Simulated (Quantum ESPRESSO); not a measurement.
# SnS: valence-band photoemission, part 7 of 16

What would valence photoemission of SnS look like, and what sets its shape?

What experiments report for this system:
- Spin–orbit splitting, Sn 3d core-level splitting (3d3/2 - 3d5/2): 8.5 eV (XPS, Al Kalpha; single crystal exfoliated in UHV; 300 K; atomic-like core-level splitting, not a band splitting). “Linear dichroism of the optical properties of SnS and SnSe van der Waals crystals”, 2024, arxiv:2409.17412.

Quantum ESPRESSO 7.5; DFT, PBEsol, plane waves, ultrasoft GBRV pseudopotentials, scalar-relativistic (the session's first sound run).

So far. Step 5 (The base run: bands): The path shows an indirect gap of 0.74 eV (valence top between Γ and Z, conduction bottom between Y and Γ). The least direct gap is 0.85 eV. Step 6 (With spin–orbit coupling: self-consistent run): The run ends at a pressure of -0.58 GPa, with forces up to 0.076 eV/Å.

## 8. With LDA: self-consistent run

This step: DFT, LDA, plane waves, ultrasoft GBRV pseudopotentials, scalar-relativistic (Quantum ESPRESSO 7.5).

The run is repeated with LDA on the same cell, to see how much the levels hang on the functional.

File scf.in:

```
&control
  calculation = 'scf'
  prefix = 'pes'
  outdir = './tmp'
  pseudo_dir = './pp'
  tprnfor = .true.
  tstress = .true.
/
&system
  ibrav = 0
  nat = 8
  ntyp = 2
  ecutwfc = 40.0
  ecutrho = 200.0
  occupations = 'smearing'
  nbnd = 60
  smearing = 'fd'
  degauss = 0.00147
/
&electrons
  conv_thr = 4.8e-08
  mixing_beta = 0.5
  electron_maxstep = 120
/
ATOMIC_SPECIES
Sn 118.7100 sn_lda_v1.4.uspp.F.UPF
S 32.0600 s_lda_v1.4.uspp.F.UPF
CELL_PARAMETERS angstrom
 11.200000000 0.000000000 0.000000000
 0.000000000 3.987000000 0.000000000
 0.000000000 0.000000000 4.334000000
ATOMIC_POSITIONS crystal
Sn 0.880600000 0.750000000 0.880200000
Sn 0.619400000 0.250000000 0.380200000
Sn 0.380600000 0.750000000 0.619800000
Sn 0.119400000 0.250000000 0.119800000
S 0.149200000 0.750000000 0.520700000
S 0.350800000 0.250000000 0.020700000
S 0.649200000 0.750000000 0.979300000
S 0.850800000 0.250000000 0.479300000
K_POINTS automatic
2 6 6 0 0 0
```

Run with:

```bash
OMP_NUM_THREADS=1 mpirun -n 4 pw.x -nk 4 -in scf.in > scf.out
```

What it wrote:

```text
[banner, memory and clock lines left out]
Program PWSCF v.7.5 starts

          URL

     Message from routine setup:
     using ibrav=0 with symmetry is DISCOURAGED, use correct ibrav instead

     G-vector sticks info

     bravais-lattice index     =            0
     lattice parameter (alat)  =      21.1649  a.u.
     unit-cell volume          =    1306.0198 (a.u.)^3
     number of atoms/cell      =            8
     number of atomic types    =            2
     number of electrons       =        80.00
     number of Kohn-Sham states=           60
     kinetic-energy cutoff     =      40.0000  Ry
     charge density cutoff     =     200.0000  Ry
     scf convergence threshold =      4.8E-08
     mixing beta               =       0.5000
     number of iterations used =            8  plain     mixing
     Exchange-correlation=  SLA  PZ   NOGX NOGC
                           (   1   1   0   0   0   0   0)

     celldm(1)=  21.164933  celldm(2)=   0.000000  celldm(3)=   0.000000
     celldm(4)=   0.000000  celldm(5)=   0.000000  celldm(6)=   0.000000

     crystal axes: (cart. coord. in units of alat)
               a(1) = (   1.000000   0.000000   0.000000 )
               a(2) = (   0.000000   0.355982   0.000000 )
               a(3) = (   0.000000   0.000000   0.386964 )

     reciprocal axes: (cart. coord. in units 2 pi/alat)
               b(1) = (  1.000000  0.000000  0.000000 )
               b(2) = (  0.000000  2.809130  0.000000 )
               b(3) = (  0.000000  0.000000  2.584218 )

     PseudoPot. # 1 for Sn read from file:
     ./pp/sn_lda_v1.4.uspp.F.UPF
     Pseudo is Ultrasoft + core correction, Zval = 14.0
     Generated by new atomic code, or converted to UPF format
     Using radial grid of  891 points,  6 beta functions with:
                l(1) =   0
                l(2) =   0
                l(3) =   1
                l(4) =   1
                l(5) =   2
                l(6) =   2
     Q(r) pseudized with  8 coefficients,  rinner =    1.350   1.350   1.350
                                                       1.350   1.350

     PseudoPot. # 2 for S  read from file:
     ./pp/s_lda_v1.4.uspp.F.UPF
     Pseudo is Ultrasoft + core correction, Zval =  6.0
     Generated by new atomic code, or converted to UPF format
     Using radial grid of  907 points,  6 beta functions with:
                l(1) =   0
                l(2) =   0
                l(3) =   1
                l(4) =   1
                l(5) =   2
                l(6) =   2
     Q(r) pseudized with  8 coefficients,  rinner =    1.300   1.300   1.300
                                                       1.300   1.300

     atomic species   valence    mass     pseudopotential
     Sn               14.00   118.71000     Sn( 1.00)
     S                 6.00    32.06000     S ( 1.00)

      8 Sym. Ops., with inversion, found ( 6 have fractional translation)

   Cartesian axes

     site n.     atom                  positions (alat units)
         1        Sn     tau(   1) = (   0.8806000   0.2669866   0.3406060  )
         2        Sn     tau(   2) = (   0.6194000   0.0889955   0.1471238  )
         3        Sn     tau(   3) = (   0.3806000   0.2669866   0.2398405  )
         4        Sn     tau(   4) = (   0.1194000   0.0889955   0.0463583  )
         5        S      tau(   5) = (   0.1492000   0.2669866   0.2014923  )
         6        S      tau(   6) = (   0.3508000   0.0889955   0.0080102  )
         7        S      tau(   7) = (   0.6492000   0.2669866   0.3789541  )
         8        S      tau(   8) = (   0.8508000   0.0889955   0.1854720  )

     number of k points=    32  Fermi-Dirac smearing, width (Ry)=  0.0015
                       cart. coord. in units 2pi/alat
        k(    1) = (   0.0000000   0.0000000   0.0000000), wk =   0.0277778
        k(    2) = (   0.0000000   0.0000000   0.4307030), wk =   0.0555556
        k(    3) = (   0.0000000   0.0000000   0.8614059), wk =   0.0555556
        k(    4) = (   0.0000000   0.0000000  -1.2921089), wk =   0.0277778
        k(    5) = (   0.0000000   0.4681883   0.0000000), wk =   0.0555556
        k(    6) = (   0.0000000   0.4681883   0.4307030), wk =   0.1111111
        k(    7) = (   0.0000000   0.4681883   0.8614059), wk =   0.1111111
        k(    8) = (   0.0000000   0.4681883  -1.2921089), wk =   0.0555556
        k(    9) = (   0.0000000   0.9363766   0.0000000), wk =   0.0555556
        k(   10) = (   0.0000000   0.9363766   0.4307030), wk =   0.1111111
        k(   11) = (   0.0000000   0.9363766   0.8614059), wk =   0.1111111
        k(   12) = (   0.0000000   0.9363766  -1.2921089), wk =   0.0555556
        k(   13) = (   0.0000000  -1.4045648   0.0000000), wk =   0.0277778
        k(   14) = (   0.0000000  -1.4045648   0.4307030), wk =   0.0555556
        k(   15) = (   0.0000000  -1.4045648   0.8614059), wk =   0.0555556
        k(   16) = (   0.0000000  -1.4045648  -1.2921089), wk =   0.0277778
[...]
k(   25) = (  -0.5000000   0.9363766   0.0000000), wk =   0.0555556
        k(   26) = (  -0.5000000   0.9363766   0.4307030), wk =   0.1111111
        k(   27) = (  -0.5000000   0.9363766   0.8614059), wk =   0.1111111
        k(   28) = (  -0.5000000   0.9363766  -1.2921089), wk =   0.0555556
        k(   29) = (  -0.5000000  -1.4045648   0.0000000), wk =   0.0277778
        k(   30) = (  -0.5000000  -1.4045648   0.4307030), wk =   0.0555556
        k(   31) = (  -0.5000000  -1.4045648   0.8614059), wk =   0.0555556
        k(   32) = (  -0.5000000  -1.4045648  -1.2921089), wk =   0.0277778

     Dense  grid:    62343 G-vectors     FFT dimensions: (  96,  36,  40)

     Smooth grid:    44619 G-vectors     FFT dimensions: (  90,  32,  36)

     Initial potential from superposition of free atoms

     starting charge      75.9997, renormalised to      80.0000
     Starting wfcs are   52 randomized atomic wfcs +    8 random wfcs

     per-process dynamical memory:    91.8 Mb

     Self-consistent Calculation

     iteration #  1     ecut=    40.00 Ry     beta= 0.50
     Davidson diagonalization with overlap
     ethr =  1.00E-02,  avg # of iterations =  9.6

     total energy              =    -731.51027224 Ry
     estimated scf accuracy    <       2.71769235 Ry

     iteration #  2     ecut=    40.00 Ry     beta= 0.50
     Davidson diagonalization with overlap
     ethr =  3.40E-03,  avg # of iterations =  2.0

     total energy              =    -732.15953105 Ry
     estimated scf accuracy    <       0.18792038 Ry

     iteration #  3     ecut=    40.00 Ry     beta= 0.50
     Davidson diagonalization with overlap
[...]
Davidson diagonalization with overlap
     ethr =  3.61E-08,  avg # of iterations =  4.1

     total energy              =    -732.20689282 Ry
     estimated scf accuracy    <       0.00000313 Ry

     iteration #  8     ecut=    40.00 Ry     beta= 0.50
     Davidson diagonalization with overlap
     ethr =  3.91E-09,  avg # of iterations =  4.2

     total energy              =    -732.20689407 Ry
     estimated scf accuracy    <       0.00000026 Ry

     iteration #  9     ecut=    40.00 Ry     beta= 0.50
     Davidson diagonalization with overlap
     ethr =  3.19E-10,  avg # of iterations =  4.3

     End of self-consistent calculation

          k = 0.0000 0.0000 0.0000 (  5561 PWs)   bands (ev):

   -13.1647 -13.1430 -13.1405 -13.1295 -13.1280 -13.1228 -13.1223 -13.1198
   -13.1165 -13.1153 -13.1142 -13.1023 -13.0988 -13.0968 -13.0718 -13.0714
   -13.0586 -13.0578 -13.0544 -13.0415  -5.8249  -5.4929  -4.5335  -4.0162
     0.6575   1.7074   2.3729   3.2389   3.2421   4.3611   4.4667   4.5306
     4.8114   4.8693   5.5940   5.8897   6.1198   6.7715   7.2067   7.4480
     8.8123  10.8252  10.8562  10.9184  11.2503  11.6357  12.0311  12.8547
    12.9040  13.1784  13.5244  14.1520  14.2748  14.4497  14.7822  15.1657
    15.1968  16.2111  16.5102  16.5574

          k = 0.0000 0.0000 0.4307 (  5591 PWs)   bands (ev):

   -13.1623 -13.1419 -13.1411 -13.1297 -13.1294 -13.1255 -13.1234 -13.1174
   -13.1161 -13.1138 -13.1101 -13.1026 -13.0982 -13.0955 -13.0731 -13.0691
   -13.0598 -13.0595 -13.0534 -13.0424  -5.6927  -5.3702  -4.5201  -4.0577
     0.2628   1.4526   1.9266   2.6039   3.0816   4.5606   4.6333   5.0173
     5.0647   5.5033   5.6801   6.1544   6.2487   6.8752   7.2810   7.4489
     8.9818   9.9865  10.9113  10.9523  10.9959  11.1151  12.1936  12.3049
    12.3282  13.0561  13.4443  13.5260  13.9589  14.5633  14.7138  15.1590
    15.2863  16.0650  16.3641  16.9444

          k = 0.0000 0.0000 0.8614 (  5598 PWs)   bands (ev):

   -13.1562 -13.1438 -13.1389 -13.1328 -13.1308 -13.1306 -13.1243 -13.1207
   -13.1104 -13.1078 -13.1039 -13.1015 -13.0985 -13.0929 -13.0726 -13.0660
[...]
15.8655  15.9290  16.6135  16.8619

          k = 0.0000 0.0000-1.2921 (  5600 PWs)   bands (ev):

[...]
16.2848  16.2848  17.2696  17.2699

          k = 0.0000 0.4682 0.0000 (  5587 PWs)   bands (ev):

[...]
14.7849  16.2167  16.8190  16.8933

          k = 0.0000 0.4682 0.4307 (  5587 PWs)   bands (ev):

[...]
15.5095  16.3766  16.4537  16.8036

          k = 0.0000 0.4682 0.8614 (  5602 PWs)   bands (ev):

[...]
15.8354  16.5098  16.7108  17.4677

          k = 0.0000 0.4682-1.2921 (  5600 PWs)   bands (ev):

[...]
17.1771  17.1771  17.5643  17.5643

          k = 0.0000 0.9364 0.0000 (  5585 PWs)   bands (ev):

[...]
16.0459  16.3331  16.5637  16.8557

          k = 0.0000 0.9364 0.4307 (  5575 PWs)   bands (ev):

[...]
16.0357  16.2237  16.6905  17.2345

          k = 0.0000 0.9364 0.8614 (  5582 PWs)   bands (ev):

[...]
17.0406  17.3800  17.5012  17.6023

          k = 0.0000 0.9364-1.2921 (  5570 PWs)   bands (ev):

[...]
17.7779  17.7780  18.3387  18.3389

          k = 0.0000-1.4046 0.0000 (  5556 PWs)   bands (ev):

[...]
17.1752  17.1753  17.5288  17.5289

          k = 0.0000-1.4046 0.4307 (  5570 PWs)   bands (ev):

[...]
17.4392  17.4392  17.7522  17.7523

          k = 0.0000-1.4046 0.8614 (  5542 PWs)   bands (ev):

[...]
17.4502  17.4502  18.7368  18.7368

          k = 0.0000-1.4046-1.2921 (  5556 PWs)   bands (ev):

[...]
17.6961  17.6961  18.2220  18.2221

          k =-0.5000 0.0000 0.0000 (  5578 PWs)   bands (ev):

[...]
k =-0.5000 0.0000 0.4307 (  5596 PWs)   bands (ev):

[...]
k =-0.5000 0.0000 0.8614 (  5580 PWs)   bands (ev):

[...]
k =-0.5000 0.0000-1.2921 (  5604 PWs)   bands (ev):

[...]
k =-0.5000 0.4682 0.0000 (  5594 PWs)   bands (ev):

[...]
k =-0.5000 0.4682 0.4307 (  5586 PWs)   bands (ev):

[...]
k =-0.5000 0.4682 0.8614 (  5566 PWs)   bands (ev):

[...]
k =-0.5000 0.4682-1.2921 (  5592 PWs)   bands (ev):

[...]
k =-0.5000 0.9364 0.0000 (  5588 PWs)   bands (ev):

[...]
16.0751  16.0751  17.1880  17.1880

          k =-0.5000 0.9364 0.4307 (  5572 PWs)   bands (ev):

[...]
16.3168  16.3168  16.6055  16.6055

          k =-0.5000 0.9364 0.8614 (  5578 PWs)   bands (ev):

[...]
17.2650  17.2651  17.4254  17.4257

          k =-0.5000 0.9364-1.2921 (  5572 PWs)   bands (ev):

[...]
17.0889  17.0890  18.2816  18.3808

          k =-0.5000-1.4046 0.0000 (  5580 PWs)   bands (ev):

[...]
16.8628  16.8628  16.8628  16.8628

          k =-0.5000-1.4046 0.4307 (  5572 PWs)   bands (ev):

[...]
17.5020  17.5021  17.5021  17.5021

          k =-0.5000-1.4046 0.8614 (  5568 PWs)   bands (ev):

[...]
13.6353  13.6353  13.6353  13.6353  15.1835  15.1835  15.1835  15.1835
    17.5106  17.5106  17.5106  17.5107

          k =-0.5000-1.4046-1.2921 (  5584 PWs)   bands (ev):

   -13.1597 -13.1597 -13.1597 -13.1597 -13.1187 -13.1187 -13.1187 -13.1187
   -13.1038 -13.1038 -13.1038 -13.1038 -13.0784 -13.0784 -13.0784 -13.0784
   -13.0500 -13.0500 -13.0500 -13.0500  -4.2362  -4.2362  -4.2362  -4.2362
     1.0870   1.0870   1.0870   1.0870   3.2813   3.2813   3.2813   3.2813
     4.0833   4.0833   4.0833   4.0833   6.3312   6.3312   6.3312   6.3312
    10.5518  10.5518  10.5518  10.5518  12.4324  12.4324  12.4324  12.4324
    14.4002  14.4002  14.4002  14.4002  15.1357  15.1357  15.1357  15.1357
    17.7072  17.7072  17.7072  17.7072

     the Fermi energy is     8.2746 ev

!    total energy              =    -732.20689420 Ry
     estimated scf accuracy    <       0.00000003 Ry
     smearing contrib. (-TS)   =      -0.00000000 Ry
     internal energy E=F+TS    =    -732.20689420 Ry

     The total energy is F=E-TS. E is the sum of the following terms:
     one-electron contribution =    -252.53893512 Ry
     hartree contribution      =     175.90186623 Ry
     xc contribution           =    -203.15107705 Ry
     ewald contribution        =    -452.41874826 Ry

     convergence has been achieved in   9 iterations

     Forces acting on atoms (cartesian axes, Ry/au):

     atom    1 type  1   force =    -0.00198259    0.00000000   -0.00198339
     atom    2 type  1   force =     0.00198259   -0.00000000   -0.00198339
     atom    3 type  1   force =    -0.00198259    0.00000000    0.00198339
     atom    4 type  1   force =     0.00198259    0.00000000    0.00198339
     atom    5 type  2   force =    -0.00017730    0.00000000   -0.00139692
     atom    6 type  2   force =     0.00017730    0.00000000   -0.00139692
     atom    7 type  2   force =    -0.00017730    0.00000000    0.00139692
     atom    8 type  2   force =     0.00017730    0.00000000    0.00139692

     Total force =     0.006276     Total SCF correction =     0.000626

     Computing stress (Cartesian axis) and pressure

          total   stress  (Ry/bohr**3)                   (kbar)     P=      -23.86
  -0.00014673   0.00000000   0.00000000          -21.58        0.00        0.00
   0.00000000  -0.00016816   0.00000000            0.00      -24.74        0.00
   0.00000000   0.00000000  -0.00017178            0.00        0.00      -25.27

     XML data file, charge density, pseudopotentials, collected wavefunctions

                                        0.00s GPU  (     488 calls)
```

It took 55 s on 4 MPI ranks of Arm Neoverse V2, shared host.

This step gave:

```yaml
free_energy: -9962.1823 eV
fermi_energy: 8.275 eV
pressure: -2.386 GPa
gap_on_the_k_mesh: 0.8111 eV
```

At this level the gap is 0.81 eV on the k-mesh of the self-consistent run, which can miss the band edges.

(Part 7 of 16 ends here.)

[Logs are printed without paths, hosts, clocks, repeated set-up lines and the standing remarks that a program may print on its own settings, such as how far it seeks lower states.]

[Hosts, paths, dates, database ids (printed as entryN), source tags and the programs' standing remarks are cut or masked in the printed files.]

[Maps of the electrostatic potential energy from the unnamed code leave out the sawtooth potential of an applied field or a dipole correction, so their vacuum need not be flat; work functions include it.]

[Peak lists hold at most the 14 tallest peaks of each spectrum; further lines can be left out.]
